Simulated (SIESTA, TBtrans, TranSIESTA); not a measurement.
# 1,5-pentanediamine between two Au chains: electron transport

The experiment to be met: break-junction conductances of alkanediamines with 2 to 8 carbon atoms on gold decay with β = 0.91 ± 0.03 per methylene group (Single-molecule circuits with well-defined molecular conductance (2006), arXiv cond-mat/0603281). Aim: the current through 1,5-pentanediamine between two Au chains as the bias grows, with the potential solved under bias. The current runs along the third cell vector; the first and last atoms are layers of the leads.

Calculated with SIESTA 5.4.2, TranSIESTA 5.4.2 and TBtrans 5.4.2; PBE, numerical atomic orbitals (DZP), PseudoDojo norm-conserving files converted to PSML; Green functions with half-infinite leads, in the first sound run; inputs show where later runs differ.

Report form: the programs' logs are mostly left out.

### Step 1. The structure

The cell holds 31 atoms: 10 Au, 2 N, 14 H and 5 C. Cell: a = 12.160 Å, b = 10.491 Å, c = 33.402 Å, α = 90.0°, β = 90.0°, γ = 90.0°. Regions: left electrode layer, 3 atoms (3 Au); scattering region, 25 atoms (4 Au, 2 N, 14 H and 5 C); right electrode layer, 3 atoms (3 Au). Vacuum lies along a and b. The structure's axis is c.

Coordinates:

```cif
data_structure
_symmetry_space_group_name_H-M 'P 1'
_symmetry_Int_Tables_number 1
_cell_length_a 12.1601
_cell_length_b 10.4908
_cell_length_c 33.4018
_cell_angle_alpha 90.000
_cell_angle_beta 90.000
_cell_angle_gamma 90.000
_cell_volume 4261.02
loop_
_atom_site_label
_atom_site_type_symbol
_atom_site_fract_x
_atom_site_fract_y
_atom_site_fract_z
_atom_site_occupancy
Au1 Au 0.50000 0.50000 0.03892 1
Au2 Au 0.50000 0.50000 0.11676 1
Au3 Au 0.50000 0.50000 0.19460 1
Au4 Au 0.50000 0.50000 0.27244 1
Au5 Au 0.50000 0.50000 0.35028 1
N6 N 0.46331 0.45074 0.40688 1
H7 H 0.44380 0.35624 0.40712 1
H8 H 0.39327 0.49763 0.41494 1
H9 H 0.62395 0.42457 0.42743 1
H10 H 0.56859 0.57759 0.43611 1
C11 C 0.54926 0.47561 0.43632 1
H12 H 0.49350 0.33190 0.47805 1
C13 C 0.51320 0.43398 0.47816 1
H14 H 0.43799 0.48492 0.48673 1
H15 H 0.67847 0.40916 0.50062 1
C16 C 0.60321 0.46005 0.50911 1
H17 H 0.62284 0.56209 0.50933 1
H18 H 0.54788 0.31623 0.55073 1
C19 C 0.56745 0.41834 0.55104 1
H20 H 0.49194 0.46903 0.55943 1
H21 H 0.73273 0.39358 0.57399 1
C22 C 0.65733 0.44488 0.58189 1
H23 H 0.67663 0.54684 0.58250 1
N24 N 0.62119 0.40531 0.62161 1
H25 H 0.60586 0.30980 0.62170 1
H26 H 0.68321 0.41976 0.64163 1
Au27 Au 0.50000 0.50000 0.64972 1
Au28 Au 0.50000 0.50000 0.72756 1
Au29 Au 0.50000 0.50000 0.80540 1
Au30 Au 0.50000 0.50000 0.88324 1
Au31 Au 0.50000 0.50000 0.96108 1
```

### Step 2. The electrode

The half-infinite leads enter through self-energies, which come from the Hamiltonian of one bulk principal layer. This run also gives the lead's Fermi level, to which the junction is matched.

Contents of ELEC.fdf:

```
SystemLabel ELEC
NumberOfAtoms 3
NumberOfSpecies 4
%block ChemicalSpeciesLabel
  1 79 Au
  2 7 N
  3 1 H
  4 6 C
%endblock ChemicalSpeciesLabel
LatticeConstant 1.0 Ang
%block LatticeVectors
  12.160075 0.000000 0.000000
  0.000000 10.490775 0.000000
  0.000000 0.000000 7.800000
%endblock LatticeVectors
AtomicCoordinatesFormat Ang
%block AtomicCoordinatesAndAtomicSpecies
  6.080037 5.245387 1.300000 1
  6.080037 5.245387 3.900000 1
  6.080037 5.245387 6.500000 1
%endblock AtomicCoordinatesAndAtomicSpecies
XC.Functional GGA
XC.Authors PBE
PAO.BasisSize DZP
PAO.EnergyShift 0.01 Ry
PAO.SplitNorm 0.15
Mesh.Cutoff 300 Ry
ElectronicTemperature 300 K
Spin non-polarized
MaxSCFIterations 200
SCF.MustConverge true
SCF.DM.Tolerance 0.0001
SCF.H.Tolerance 0.001 eV
SCF.Mixer.Method Pulay
SCF.Mixer.Weight 0.1
SCF.Mixer.History 10
WriteMullikenPop 1
%block kgrid.MonkhorstPack
  1 0 0 0.0
  0 1 0 0.0
  0 0 40 0.0
%endblock kgrid.MonkhorstPack
Diag.ParallelOverK true
TS.HS.Save true
TS.DE.Save true
```

The run is started by

```sh
$ OMP_NUM_THREADS=1 mpirun -n 4 siesta ELEC.fdf > main.lead.out
```

It took 4.5 s on 4 MPI ranks of Arm Neoverse V2, shared host; peak memory 0.89 GiB.

Numbers from this step:

| Property | Result |
| --- | --- |
| free energy | -12086.7069 eV |
| Fermi energy | -5.295 eV |
| orbitals | 57 |
| largest coupling past the next principal layer | 0 eV |

SIESTA lists orbital radii in bohr. The longest on the lead's atoms, 6.13 bohr, is 3.24 Å, so two such orbitals overlap up to 6.49 Å; the nearest atoms of layers two apart are 10.40 Å apart. The projectors of the pseudopotentials let the Hamiltonian reach a little farther than the overlap.

A principal layer may touch only the next one. The stored Hamiltonian has no element past the next layer.

### Step 3. Self-consistent junction, 0 V

This step: PBE, numerical atomic orbitals (DZP), PseudoDojo norm-conserving files converted to PSML; open system by non-equilibrium Green functions (TranSIESTA 5.4.2).

The scattering region is made self-consistent with the leads attached; the density comes from a contour in the complex plane, and the charge is free to flow in or out.

Contents of DEV.fdf:

```
SystemLabel DEV
NumberOfAtoms 31
NumberOfSpecies 4
%block ChemicalSpeciesLabel
  1 79 Au
  2 7 N
  3 1 H
  4 6 C
%endblock ChemicalSpeciesLabel
LatticeConstant 1.0 Ang
%block LatticeVectors
  12.160075 0.000000 0.000000
  0.000000 10.490775 0.000000
  0.000000 0.000000 33.401805
%endblock LatticeVectors
AtomicCoordinatesFormat Ang
%block AtomicCoordinatesAndAtomicSpecies
  6.080037 5.245387 1.300000 1
  6.080037 5.245387 3.900000 1
  6.080037 5.245387 6.500000 1
  6.080037 5.245387 9.100000 1
  6.080037 5.245387 11.700000 1
  5.633902 4.728641 13.590512 2
  5.396603 3.737201 13.598647 3
  4.782231 5.220479 13.859626 3
  7.587269 4.454035 14.276833 3
  6.914059 6.059380 14.566836 3
  6.679093 4.989540 14.573938 4
  6.001036 3.481909 15.967857 3
  6.240575 4.552751 15.971406 4
  5.325998 5.087172 16.257825 3
  8.250242 4.292446 16.721582 3
  7.335055 4.826270 17.005340 4
  7.573795 5.896791 17.012591 3
  6.662239 3.317446 18.395500 3
  6.900232 4.388684 18.405715 4
  5.982055 4.920465 18.685862 3
  8.910075 4.128955 19.172144 3
  7.993153 4.667154 19.436298 4
  8.227890 5.736757 19.456652 3
  7.553736 4.252048 20.762875 2
  7.367246 3.250000 20.766009 3
  8.307824 4.403597 21.431700 3
  6.080037 5.245387 21.701805 1
  6.080037 5.245387 24.301805 1
  6.080037 5.245387 26.901805 1
  6.080037 5.245387 29.501805 1
  6.080037 5.245387 32.101805 1
%endblock AtomicCoordinatesAndAtomicSpecies
XC.Functional GGA
XC.Authors PBE
PAO.BasisSize DZP
PAO.EnergyShift 0.01 Ry
PAO.SplitNorm 0.15
Mesh.Cutoff 300 Ry
ElectronicTemperature 300 K
Spin non-polarized
MaxSCFIterations 200
SCF.MustConverge true
SCF.DM.Tolerance 0.002
SCF.H.Tolerance 0.03 eV
TS.SCF.DM.Tolerance 0.0001
TS.SCF.H.Tolerance 2.205e-04 Ry
SCF.Mixer.Method Pulay
SCF.Mixer.Weight 0.1
SCF.Mixer.History 10
WriteMullikenPop 1
%block kgrid.MonkhorstPack
  1 0 0 0.0
  0 1 0 0.0
  0 0 5 0.0
%endblock kgrid.MonkhorstPack
%block TS.Elecs
  Left
  Right
%endblock TS.Elecs
%block TS.Elec.Left
  HS ELEC.TSHS
  DM-init bulk
  chemical-potential Left
  semi-inf-direction -A3
  electrode-position 1
  bulk true
  Eta 0.0001 eV
  Out-of-core true
  tbt.Out-of-core false
%endblock TS.Elec.Left
%block TS.Elec.Right
  HS ELEC.TSHS
  DM-init bulk
  chemical-potential Right
  semi-inf-direction +A3
  electrode-position end -1
  bulk true
  Eta 0.0001 eV
  Out-of-core true
  tbt.Out-of-core false
%endblock TS.Elec.Right
%block TS.ChemPots
  Left
  Right
%endblock TS.ChemPots
%block TS.ChemPot.Left
  mu V/2
  contour.eq
    begin
      C-Left
      T-Left
    end
%endblock TS.ChemPot.Left
%block TS.Contour.C-Left
  part circle
  from -130.0 eV + V/2 to -10 kT + V/2
  points 40
  method g-legendre
%endblock TS.Contour.C-Left
%block TS.Contour.T-Left
  part tail
  from prev to inf
  points 10
  method g-fermi
%endblock TS.Contour.T-Left
%block TS.ChemPot.Right
  mu -V/2
  contour.eq
    begin
      C-Right
      T-Right
    end
%endblock TS.ChemPot.Right
%block TS.Contour.C-Right
  part circle
  from -130.0 eV - V/2 to -10 kT - V/2
  points 40
  method g-legendre
%endblock TS.Contour.C-Right
%block TS.Contour.T-Right
  part tail
  from prev to inf
  points 10
  method g-fermi
%endblock TS.Contour.T-Right
TS.Elecs.Neglect.Principal true
TS.Contours.Eq.Pole 2.5 eV
%block TS.Contours.nEq
  neq
%endblock TS.Contours.nEq
%block TS.Contour.nEq.neq
  part line
  from -|V|/2 - 5 kT to |V|/2 + 5 kT
  delta 0.02 eV
  method mid-rule
%endblock TS.Contour.nEq.neq
SaveElectrostaticPotential true
DM.UseSaveDM true
SolutionMethod transiesta
TS.Voltage 0 eV
TS.SCF.dQ.Converge false
TS.Contours.nEq.Eta 0.005 eV
```

The run is started by

```sh
$ OMP_NUM_THREADS=1 mpirun -n 4 siesta DEV.fdf > main.scf0.out
```

The job ended after 29 s (4 MPI ranks; peak memory 1.5 GiB).

Numbers from this step:

```yaml
orbitals: 351
excess_charge_of_the_open_region: -0.278 e
```

The open region is not held to a fixed charge; it ends 0.28 electron under neutrality, which is much: levels can be shifted. The largest force on an atom between the electrode layers and over 3 Å from them is 2.5 eV/Å, so this geometry lies well off its minimum at this level.

### Step 4. T(E) at 0 V

This step: PBE, numerical atomic orbitals (DZP), PseudoDojo norm-conserving files converted to PSML; open system by non-equilibrium Green functions (TBtrans 5.4.2).

T(E) comes from the Green function of the saved Hamiltonian with both leads attached, energy by energy.

Contents of TBT.fdf:

```
TS.Voltage 0 eV
%block TBT.k
  1 0 0 0.0
  0 1 0 0.0
  0 0 1 0.0
%endblock TBT.k
%block TBT.Contour.line
  from -2.0125 eV to 2.0125 eV
  delta 0.025 eV
  method mid-rule
%endblock TBT.Contour.line
TBT.T.Bulk true
TBT.DOS.Gf true
TBT.T.Eig 3
TBT.Elecs.Eta 0.0001 eV
TBT.DOS.A true
TBT.Current.Orb true
%include DEV.fdf
```

The run is started by

```sh
$ OMP_NUM_THREADS=1 mpirun -n 4 tbtrans TBT.fdf > main.tbt0.out
```

Elapsed: 1.8 s, on 4 MPI ranks; peak memory 0.22 GiB.

This step gave:

- transmission at the Fermi level: 1.88e-5
- open channels of the lead: 0.9996
- conductance: 1.84e-5 G₀
- thermopower: -15.64 μV/K

One spin. Table of transmission by energy, zero at the Fermi level:

```csv
energy (eV),transmission
-2.000,9.5e-4
-1.900,3.7e-4
-1.800,1.8e-4
-1.700,1.3e-4
-1.600,1.1e-4
-1.500,9.1e-5
-1.400,7.8e-5
-1.300,6.7e-5
-1.200,6.7e-5
-1.150,4.5e-5
-1.100,4.0e-5
-1.000,4.6e-5
-0.900,3.7e-5
-0.800,3.0e-5
-0.700,2.4e-5
-0.600,2.0e-5
-0.500,1.7e-5
-0.400,1.5e-5
-0.300,1.4e-5
-0.200,1.3e-5
-0.100,1.4e-5
0.000,1.9e-5
0.100,2.2e-5
0.175,2.2e-5
0.200,2.2e-5
0.300,2.1e-5
0.400,1.9e-5
0.500,1.6e-5
0.600,1.4e-5
0.700,1.1e-5
0.800,8.2e-6
0.900,5.8e-6
1.000,3.8e-6
1.100,2.2e-6
1.200,9.3e-7
1.300,1.9e-7
1.400,1.4e-8
1.500,5.0e-7
1.600,1.8e-6
1.700,4.1e-6
1.800,7.7e-6
1.900,1.3e-5
2.000,2.0e-5
```

Mulliken DOS an atom, one spin over height of the atomic layer and energy from the Fermi level.

log10 of the mean of each cell in states/eV. Values, 12 rows by 11 columns:
```
-1.2 -1.1 -2.1 -2.9 -3.4 -3.2 -2.4 -2.7 -2.0 -1.1 -1.0
-1.3 -1.1 -2.1 -3.0 -3.4 -3.3 -2.6 -2.7 -1.9 -1.1 -1.0
-1.4 -1.0 -2.1 -3.0 -3.4 -3.4 -2.8 -2.7 -1.8 -1.0 -1.1
-1.4 -1.0 -2.1 -3.0 -3.4 -3.4 -3.0 -2.6 -1.7 -1.0 -1.2
-1.3 -0.9 -2.0 -3.0 -3.3 -3.4 -3.3 -2.5 -1.6 -0.9 -1.2
-0.8 -0.9 -2.0 -3.0 -3.2 -3.4 -3.5 -2.4 -1.5 -0.9 -1.0
 0.1 -0.7 -1.9 -2.8 -3.1 -3.4 -3.2 -2.4 -1.6 -0.9 -0.2
 0.3 -0.6 -1.9 -2.7 -3.0 -3.3 -3.0 -2.4 -1.6 -0.8  0.1
 0.8 -0.5 -1.9 -2.7 -3.0 -3.3 -2.9 -2.4 -1.6 -0.8  0.5
 0.2 -0.5 -2.1 -2.7 -3.1 -3.3 -3.0 -2.5 -1.7 -0.8  0.6
-0.1 -0.3 -2.2 -2.7 -3.1 -3.4 -3.0 -2.7 -2.1 -0.8  0.0
-0.3  0.2 -1.7 -2.4 -2.5 -3.2 -2.9 -2.6 -2.1 -0.7  0.0
```
Columns: height of the atomic layer (Å) from 9.1 to 24.3 (not evenly spaced); rows upwards: energy from the Fermi level (eV) from -2 to 2.

One spin. The open channels of the lead by energy, zero at the Fermi level:

energy (eV), open channels of the lead and a bar from the least value:
```
   -2.000       3.00 ############
   -1.800       3.00 ############
   -1.600       3.00 ############
   -1.400       3.00 ############
   -1.200       3.00 ############
   -1.000       5.99 ##############################
   -0.800       5.99 ##############################
   -0.600       4.00 ##################
   -0.400       4.00 ##################
   -0.200       4.00 ##################
    0.000       1.00 
    0.200       1.00 
    0.400       1.00 
    0.600       1.00 
    0.800       1.00 
    1.000       1.00 
    1.200       1.00 
    1.400       1.00 
    1.600       1.00 
    1.800       1.00 
    2.000       1.00
```

Table of eigenchannel transmission by energy, zero at the Fermi level:

```csv
energy (eV),channel 1,channel 2,channel 3
-2.000,9.5e-4,7.5e-6,2.5e-7
-1.800,1.7e-4,1.8e-6,5.4e-7
-1.600,1.0e-4,2.3e-6,4.4e-8
-1.400,7.5e-5,3.3e-6,1.5e-9
-1.200,6.3e-5,3.7e-6,2.2e-11
-1.000,3.6e-5,9.6e-6,2.0e-7
-0.800,2.2e-5,7.9e-6,1.6e-7
-0.600,1.2e-5,7.9e-6,8.0e-8
-0.400,1.0e-5,4.6e-6,2.8e-8
-0.200,1.2e-5,1.4e-6,3.3e-9
0.000,1.9e-5,1.6e-13,6.7e-16
0.200,2.2e-5,8.8e-16,2.0e-16
0.400,1.9e-5,1.7e-16,9.6e-17
0.600,1.4e-5,1.9e-16,2.1e-17
0.800,8.2e-6,2.0e-16,2.2e-17
1.000,3.8e-6,3.6e-16,6.3e-18
1.200,9.3e-7,1.3e-15,9.1e-18
1.400,1.4e-8,8.5e-14,2.4e-18
1.600,1.8e-6,7.2e-16,1.1e-17
1.800,7.7e-6,2.1e-16,3.5e-18
2.000,2.0e-5,1.2e-16,4.3e-18
```

The conductance is 1.8e-5 G0. The thermopower is negative, since T(E) rises through the Fermi level. By hand: With G0 = 2e²/h = 77.48 µS, G = 1.8e-5 × 77.48 µS = 0.00143 µS, a resistance of 700 MΩ.

### Step 5. Self-consistent junction under bias, case first run, bias 0.3 V

This step: PBE, numerical atomic orbitals (DZP), PseudoDojo norm-conserving files converted to PSML; open system by non-equilibrium Green functions (TranSIESTA 5.4.2).

The lower lead's level is set to +0.15 eV and the upper one's to -0.15 eV. The run starts from the density of the voltage before, since a large jump in bias often fails to converge.

Edit DEV.fdf of step 3 so:

```diff
@@ -57,3 +57,3 @@
 Spin non-polarized
-MaxSCFIterations 200
+MaxSCFIterations 120
 SCF.MustConverge true
@@ -62,6 +62,6 @@
 TS.SCF.DM.Tolerance 0.0001
-TS.SCF.H.Tolerance 2.205e-04 Ry
+TS.SCF.H.Tolerance 3.675e-04 Ry
 SCF.Mixer.Method Pulay
 SCF.Mixer.Weight 0.1
-SCF.Mixer.History 10
+SCF.Mixer.History 4
 WriteMullikenPop 1
@@ -156,3 +156,3 @@
 SolutionMethod transiesta
-TS.Voltage 0 eV
+TS.Voltage 0.3 eV
 TS.SCF.dQ.Converge false
```

The run is started by

```sh
$ OMP_NUM_THREADS=1 mpirun -n 4 siesta DEV.fdf > main.scf0.3.out
```

Wall time 13 s (4 MPI ranks); peak memory 1.4 GiB.

This step gave:

| Property | Result |
| --- | --- |
| excess charge of the open region | -0.279 e |

Electrostatic, mean over the points within 1.5 Å of the atoms' projections. The potential energy less that at 0 V, bias 0.3 V by z:

```csv
z (Å),"potential energy less that at 0 V, bias 0.3 V (eV)"
0,0.150
2,0.143
4,0.137
6,0.132
8,0.130
10,0.127
12,0.0995
14,0.0580
16,0.0117
18,-0.0335
20,-0.0820
22,-0.119
24,-0.129
26,-0.133
28,-0.135
30,-0.140
32,-0.146
```

The open region is not held to a fixed charge; it ends 0.28 electron under neutrality, which is much: levels can be shifted.

### Step 6. Transmission and current under bias, case first run, bias 0.3 V

This step: PBE, numerical atomic orbitals (DZP), PseudoDojo norm-conserving files converted to PSML; open system by non-equilibrium Green functions (TBtrans 5.4.2).

The transmission is formed anew from the Hamiltonian under bias, and the current is its integral weighted by the difference of the leads' Fermi functions.

Edit TBT.fdf of step 4 so:

```diff
@@ -1,2 +1,2 @@
-TS.Voltage 0 eV
+TS.Voltage 0.3 eV
 %block TBT.k
```

The run is started by

```sh
$ OMP_NUM_THREADS=1 mpirun -n 4 tbtrans TBT.fdf > main.tbt0.3.out
```

Elapsed: 1.8 s, on 4 MPI ranks; peak memory 0.23 GiB.

Numbers from this step:

| Item | Value |
| --- | --- |
| transmission at the Fermi level | 1.45e-5 |
| current | 3.58e-10 A, both spins |

One spin; bias 0.3 V. Transmission against energy, zero at the mean Fermi level:

energy (eV), log10 transmission and a bar from the least value:
```
   -2.000       -3.1 ##############################
   -1.900       -3.2 #############################
   -1.800       -3.6 ###########################
   -1.700       -3.9 ########################
   -1.600       -4.1 #######################
   -1.500       -4.2 #######################
   -1.400       -4.2 ######################
   -1.300       -4.4 #####################
   -1.200       -4.6 ####################
   -1.150       -4.4 #####################
   -1.100       -4.4 #####################
   -1.000       -4.5 #####################
   -0.900       -4.5 ####################
   -0.800       -4.6 ####################
   -0.700       -4.7 ###################
   -0.600       -4.8 ###################
   -0.500       -4.8 ##################
   -0.400       -4.9 ##################
   -0.300       -4.9 ##################
   -0.200       -4.9 ##################
   -0.100       -4.8 ##################
    0.000       -4.8 ##################
    0.100       -4.8 ###################
    0.200       -4.8 ###################
    0.300       -4.8 ###################
    0.400       -4.9 ##################
    0.500       -4.9 ##################
    0.600       -5.0 #################
    0.700       -5.2 ################
    0.800       -5.3 ###############
    0.900       -5.6 #############
    1.000       -5.8 ############
    1.100       -6.3 ########
    1.200       -7.6 
    1.300       -6.8 #####
    1.400       -6.0 ##########
    1.500       -5.6 #############
    1.600       -5.3 ###############
    1.700       -5.0 #################
    1.800       -4.8 ##################
    1.900       -4.7 ###################
    2.000       -4.5 #####################
```

The current is 0.358 nA for both spins, so I/V is 1.5e-5 G0. TBtrans prints one spin, half of that. By hand: Landauer's sum over the window from -0.15 to 0.15 eV: T at five even points is 1.5e-5, 1.5e-5, 1.4e-5, 1.7e-5, 1.7e-5, Simpson's rule gives a mean of 1.6e-5, and I ≈ 77.48 µS × 1.6e-5 × 0.3 V = 0.363 nA, with sharp Fermi edges.

### Step 7. Self-consistent junction under bias, case first run, bias 0.6 V

This step: PBE, numerical atomic orbitals (DZP), PseudoDojo norm-conserving files converted to PSML; open system by non-equilibrium Green functions (TranSIESTA 5.4.2).

The bias moves on to 0.6 V from the last converged density.

Edit DEV.fdf of step 5 so:

```diff
@@ -156,3 +156,3 @@
 SolutionMethod transiesta
-TS.Voltage 0.3 eV
+TS.Voltage 0.6 eV
 TS.SCF.dQ.Converge false
```

The run is started by

```sh
$ OMP_NUM_THREADS=1 mpirun -n 4 siesta DEV.fdf > main.scf0.6.out
```

Run time: 13 s. Hardware: 4 MPI ranks; peak memory 1.4 GiB.

Electrostatic, mean over the points within 1.5 Å of the atoms' projections. Table of potential energy less that at 0 V, bias 0.6 V by z:

```csv
z (Å),"potential energy less that at 0 V, bias 0.6 V (eV)"
0,0.300
1,0.293
2,0.286
3,0.280
4,0.274
5,0.268
6,0.264
7,0.262
8,0.260
9,0.260
10,0.254
11,0.233
12,0.199
13,0.161
14,0.116
15,0.0723
16,0.0235
17,-0.0165
18,-0.0668
19,-0.113
20,-0.164
21,-0.211
22,-0.237
23,-0.253
24,-0.258
25,-0.262
26,-0.266
27,-0.267
28,-0.269
29,-0.274
30,-0.280
31,-0.286
32,-0.292
33,-0.299
```

The open region is not held to a fixed charge; it ends 0.28 electron under neutrality, which is much: levels can be shifted.

### Step 8. Transmission and current under bias, case first run, bias 0.6 V

This step: PBE, numerical atomic orbitals (DZP), PseudoDojo norm-conserving files converted to PSML; open system by non-equilibrium Green functions (TBtrans 5.4.2).

Edit TBT.fdf of step 6 so:

```diff
@@ -1,2 +1,2 @@
-TS.Voltage 0.3 eV
+TS.Voltage 0.6 eV
 %block TBT.k
```

The run is started by

```sh
$ OMP_NUM_THREADS=1 mpirun -n 4 tbtrans TBT.fdf > main.tbt0.6.out
```

The job ended after 1.8 s (4 MPI ranks; peak memory 0.23 GiB).

One spin; bias 0.6 V. Transmission against energy, zero at the mean Fermi level:

```csv
energy (eV),transmission
-2.000,5.1e-4
-1.975,5.8e-4
-1.900,5.1e-4
-1.800,3.9e-4
-1.700,1.7e-4
-1.600,7.5e-5
-1.500,5.6e-5
-1.400,3.5e-5
-1.300,4.3e-5
-1.200,3.7e-5
-1.100,3.1e-5
-1.000,2.6e-5
-0.900,2.2e-5
-0.800,2.0e-5
-0.700,1.8e-5
-0.600,1.5e-5
-0.500,1.4e-5
-0.400,1.3e-5
-0.300,1.4e-5
-0.200,1.5e-5
-0.100,1.5e-5
0.000,1.4e-5
0.100,1.2e-5
0.200,1.0e-5
0.300,1.0e-5
0.400,8.9e-6
0.500,7.1e-6
0.600,5.1e-6
0.700,3.4e-6
0.800,1.9e-6
0.900,8.3e-7
1.000,1.7e-7
1.100,1.1e-8
1.200,4.3e-7
1.300,1.5e-6
1.400,3.4e-6
1.500,6.4e-6
1.600,1.1e-5
1.700,1.6e-5
1.800,2.4e-5
1.900,3.5e-5
2.000,4.9e-5
```

The current is 0.599 nA for both spins, so I/V is 1.3e-5 G0. TBtrans prints one spin, half of that. By hand: Landauer's sum over the window from -0.3 to 0.3 eV: T at five even points is 1.4e-5, 1.5e-5, 1.4e-5, 1.0e-5, 1.0e-5, Simpson's rule gives a mean of 1.3e-5, and I ≈ 77.48 µS × 1.3e-5 × 0.6 V = 0.593 nA, with sharp Fermi edges.

(Continued in part 2 of 3.)

[Logs are printed without paths, hosts, clocks, repeated set-up lines and the standing remarks that a program may print on its own settings, such as how far it seeks lower states.]

[Hosts, paths, dates, database ids (printed as entryN), source tags and the programs' standing remarks are cut or masked in the printed files.]
